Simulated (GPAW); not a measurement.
## Al2O3 (Corundum): what the settings do to the optical spectrum

Aim: to see which settings the spectrum of Al2O3 (Corundum) depends on, and what each costs.

Program: GPAW 26.7.0. Level of theory: DFT, PBE, plane-wave PAW (GPAW data sets), scalar-relativistic, RPA, optical limit. Results are calculated unless marked as measured.

Report form: the programs' logs are mostly left out.

### 1. The structure

It takes space group R-3c (No. 167, trigonal). Conventional cell: a = 4.760 Å, b = 4.760 Å, c = 12.996 Å, α = 90.00°, β = 90.00°, γ = 120.00°. Al has 6 O at 1.85 to 1.97 Å nearest. O has 4 Al at 1.85 to 1.97 Å nearest. Farther neighbours and most contacts between anions are not listed.

### 2. Ground state

First the ground state: is it a metal or has it a gap?

This step: DFT, PBE, plane-wave PAW (GPAW data sets), scalar-relativistic, ground state (GPAW 26.7.0).

Input file gs.py:

```python
from ase import Atoms
from ase.dft.bandgap import bandgap
from gpaw import GPAW, PW, FermiDirac

atoms = Atoms(['Al', 'Al', 'Al', 'Al', 'O', 'O', 'O', 'O', 'O', 'O'],
              cell=[[2.380250000000, 1.374237978200, 4.331866666700],
                    [-2.380250000000, 1.374237978200, 4.331866666700],
                    [0.000000000000, -2.748475956500, 4.331866666700]],
              scaled_positions=[[0.852160000000, 0.852160000000, 0.852160000000],
                                [0.647840000000, 0.647840000000, 0.647840000000],
                                [0.147840000000, 0.147840000000, 0.147840000000],
                                [0.352160000000, 0.352160000000, 0.352160000000],
                                [0.056680000000, 0.750000000000, 0.443320000000],
                                [0.750000000000, 0.443320000000, 0.056680000000],
                                [0.443320000000, 0.056680000000, 0.750000000000],
                                [0.943320000000, 0.250000000000, 0.556680000000],
                                [0.250000000000, 0.556680000000, 0.943320000000],
                                [0.556680000000, 0.943320000000, 0.250000000000]],
              pbc=[True, True, True])
atoms.calc = GPAW(mode=PW(550), xc='PBE', kpts={'size': (6, 6, 6), 'gamma': True},
                  occupations=FermiDirac(0.05), maxiter=150, txt='gs.txt')
print('energy (eV)', atoms.get_potential_energy())
print('Fermi level (eV)', atoms.calc.get_fermi_level())
print('valence electrons', atoms.calc.get_number_of_electrons())
print('gap (eV)', bandgap(atoms.calc, output=None)[0])
print('direct gap (eV)', bandgap(atoms.calc, direct=True, output=None)[0])
atoms.calc.write('gs.gpw')
```

Launch:

```
OMP_NUM_THREADS=1 python gs.py
```

The job ended after 61 s (1 thread of Arm Neoverse V2, shared host; peak memory 0.24 GiB).

Numbers from this step:

```
energy                 : -74.4862 eV
Fermi energy           : 7.652 eV
gap on the k-mesh      : 6.210 eV
direct gap on the mesh : 6.210 eV
electrons              : 48
```

There is a gap, 6.21 eV on this mesh (points off the mesh can give less), so no carriers' term is needed.

### 3. Bands for the response

The response needs many more empty bands than the density does.

This step: DFT, PBE, plane-wave PAW (GPAW data sets), scalar-relativistic, bands at fixed density (GPAW 26.7.0).

Input file nscf.py:

```python
from ase.dft.bandgap import bandgap
from gpaw import GPAW, FermiDirac

calc = GPAW('gs.gpw').fixed_density(kpts={'size': (7, 7, 7), 'gamma': True}, nbands=63, convergence={'bands': 57},
                                    occupations=FermiDirac(0.001), txt='nscf.txt')
print('gap (eV)', bandgap(calc, output=None)[0])
print('direct gap (eV)', bandgap(calc, direct=True, output=None)[0])
print('top band over the Fermi level (eV)', min(calc.get_eigenvalues(kpt=k)[56] for k in range(len(calc.get_ibz_k_points()))) - calc.get_fermi_level())
calc.write('full.gpw', mode='all')
```

Launch:

```
OMP_NUM_THREADS=1 python nscf.py
```

Elapsed: 3.8 min, on 1 thread; peak memory 0.39 GiB.

### 4. Dielectric function, RPA

Local fields let the induced charge screen the field inside the cell, which as a rule lowers ε, most along directions where the density is uneven.

This step: DFT, PBE, plane-wave PAW (GPAW data sets), scalar-relativistic, RPA, optical limit (GPAW 26.7.0).

Input file df.py:

```python
from gpaw.response.df import DielectricFunction

df = DielectricFunction('full.gpw', frequencies={'type': 'nonlinear', 'domega0': 0.03, 'omega2': 8},
                        ecut=50,
                        eta=0.12,
                        nbands=57,
                        txt='df.txt')
for direction in ['x', 'z']:
    df.get_dielectric_function(xc='RPA', direction=direction, filename=f'df_{direction}.csv')
```

Launch:

```
OMP_NUM_THREADS=1 python df.py
```

It took 43 s on 1 thread; peak memory 0.3 GiB.

Read-outs, printed or worked out from the files:

- electronic dielectric constant ε∞, mean over x, y and z (by symmetry where fewer were run): 3.055

The Im ε has structure finer than the step of the table below, so its rows give means over 0.5 eV, whole bins alone (the curve runs from 0 to 14.0 eV). Peaks (eV: height): E ∥ x 8.64: 1.70, 11.25: 5.10; E ∥ z 7.85: 1.60, 11.10: 4.62.

Sum at mesh points, not converged in k; values under the direct gap are tails of Lorentzian lines. Table of Im ε by photon energy; means over each step:

| photon energy (eV) | E ∥ x | E ∥ z |
| --- | --- | --- |
| 0.5 | 0.00166 | 0.00162 |
| 1.0 | 0.00337 | 0.00329 |
| 1.5 | 0.00518 | 0.00506 |
| 2.0 | 0.00715 | 0.00698 |
| 2.5 | 0.00937 | 0.00915 |
| 3.0 | 0.0119 | 0.0117 |
| 3.5 | 0.0150 | 0.0147 |
| 4.0 | 0.0189 | 0.0185 |
| 4.5 | 0.0242 | 0.0237 |
| 5.0 | 0.0320 | 0.0315 |
| 5.5 | 0.0463 | 0.0464 |
| 6.0 | 0.111 | 0.122 |
| 6.5 | 0.363 | 0.354 |
| 7.0 | 0.559 | 0.664 |
| 7.5 | 0.951 | 0.750 |
| 8.0 | 0.831 | 1.02 |
| 8.5 | 1.38 | 1.17 |
| 9.0 | 1.24 | 1.36 |
| 9.5 | 2.10 | 1.74 |
| 10.0 | 2.83 | 2.93 |
| 10.5 | 3.64 | 3.87 |
| 11.0 | 4.84 | 4.49 |
| 11.5 | 4.84 | 4.27 |
| 12.0 | 4.32 | 3.43 |
| 12.5 | 4.17 | 3.11 |
| 13.0 | 3.49 | 3.31 |
| 13.5 | 2.97 | 3.23 |

### 5. ALDA kernel with scissors of 2 eV

The adiabatic LDA kernel adds short-range exchange and correlation to the response; in crystals it binds no excitons.

This step: DFT, PBE, plane-wave PAW (GPAW data sets), scalar-relativistic, linear-response TDDFT with the ALDA kernel, optical limit (GPAW 26.7.0).

df.py, as its differences from that of step 4:

```diff
@@ -6,4 +6,5 @@
                         nbands=57,
+                        eshift=2,
                         txt='df.txt')
 for direction in ['x', 'z']:
-    df.get_dielectric_function(xc='RPA', direction=direction, filename=f'df_{direction}.csv')
+    df.get_dielectric_function(xc='ALDA', direction=direction, filename=f'df_{direction}.csv')
```

Launch:

```
OMP_NUM_THREADS=1 python df.py
```

Wall time 53 s (1 thread); peak memory 0.6 GiB.

Read-outs, printed or worked out from the files:

```
electronic dielectric constant ε∞, mean over x, y and z (by symmetry where fewer were run) : 2.815
```

The runs together, line E ∥ x. Table of Im ε, E ∥ x by photon energy; read off at these points:

| photon energy (eV) | base run | ALDA kernel with scissors of 2 eV |
| --- | --- | --- |
| 0.000 | 0 | 0 |
| 0.250 | 8.3e-4 | 5.1e-4 |
| 0.500 | 0.00166 | 0.00103 |
| 0.750 | 0.00251 | 0.00155 |
| 1.000 | 0.00337 | 0.00207 |
| 1.250 | 0.00426 | 0.00261 |
| 1.500 | 0.00518 | 0.00315 |
| 1.750 | 0.00614 | 0.00372 |
| 2.000 | 0.00714 | 0.00430 |
| 2.250 | 0.00821 | 0.00490 |
| 2.500 | 0.00935 | 0.00552 |
| 2.750 | 0.0106 | 0.00618 |
| 3.000 | 0.0119 | 0.00687 |
| 3.250 | 0.0134 | 0.00759 |
| 3.500 | 0.0150 | 0.00836 |
| 3.750 | 0.0168 | 0.00918 |
| 4.000 | 0.0189 | 0.0101 |
| 4.250 | 0.0212 | 0.0110 |
| 4.500 | 0.0241 | 0.0120 |
| 4.750 | 0.0275 | 0.0132 |
| 5.000 | 0.0317 | 0.0144 |
| 5.250 | 0.0373 | 0.0158 |
| 5.500 | 0.0454 | 0.0173 |
| 5.750 | 0.0589 | 0.0191 |
| 6.000 | 0.0926 | 0.0211 |
| 6.250 | 0.220 | 0.0234 |
| 6.500 | 0.278 | 0.0261 |
| 6.750 | 0.703 | 0.0294 |
| 7.000 | 0.487 | 0.0336 |
| 7.250 | 0.626 | 0.0392 |
| 7.500 | 0.981 | 0.0471 |
| 7.750 | 1.06 | 0.0605 |
| 8.000 | 0.721 | 0.0939 |
| 8.250 | 0.947 | 0.219 |
| 8.500 | 1.43 | 0.279 |
| 8.641 | 1.70 | 0.530 |
| 8.750 | 1.41 | 0.689 |
| 9.000 | 1.05 | 0.481 |
| 9.250 | 1.70 | 0.624 |
| 9.500 | 2.13 | 0.966 |
| 9.750 | 2.40 | 1.05 |
| 10.000 | 2.86 | 0.715 |
| 10.250 | 3.18 | 0.933 |
| 10.500 | 3.55 | 1.41 |
| 10.750 | 4.42 | 1.39 |
| 11.000 | 4.81 | 1.04 |
| 11.250 | 5.09 | 1.68 |
| 11.500 | 4.89 | 2.11 |
| 11.750 | 4.46 | 2.40 |
| 12.000 | 4.22 | 2.85 |
| 12.250 | 4.45 | 3.17 |
| 12.500 | 4.32 | 3.56 |
| 12.750 | 3.65 | 4.49 |
| 13.000 | 3.60 | 4.87 |
| 13.250 | 3.11 | 5.20 |
| 13.500 | 2.97 | 5.01 |
| 13.750 | 2.89 | 4.59 |

ε∞ goes from 3.06 to 2.81, at about the same cost with the bands' step included (this step alone took 53 s, against 43 s). Kernel and scissors change together here, so their effects are mixed.

### 6. What came out

* electronic dielectric constant ε∞, mean over x, y and z (by symmetry where fewer were run) (RPA): 3.06

ε∞ moves in “ALDA kernel with scissors of 2 eV” (-8 %). On the mesh the gap is 6.21 eV and the least direct gap 6.21 eV. In the base spectrum excitons and phonon-assisted transitions are missing; PBE gaps are as a rule too small, which pulls the onset down and ε∞ up. In this version of GPAW the matrix elements of the optical limit are incomplete, which can lower ε − 1 by up to a tenth where first-row anions or d states rule, and shift it by more in d metals. In the base run the sum runs over mesh points 0.23 Å⁻¹ apart with no interpolation, so peaks are partly noise of the mesh and static values carry its error.

[Machine, clock and banner lines and Python warnings are left out of the logs.]

[Logs are printed without paths, hosts, clocks, repeated set-up lines and the standing remarks that a program may print on its own settings, such as how far it seeks lower states.]

[Hosts, paths, dates, database ids (printed as entryN), source tags and the programs' standing remarks are cut or masked in the printed files.]
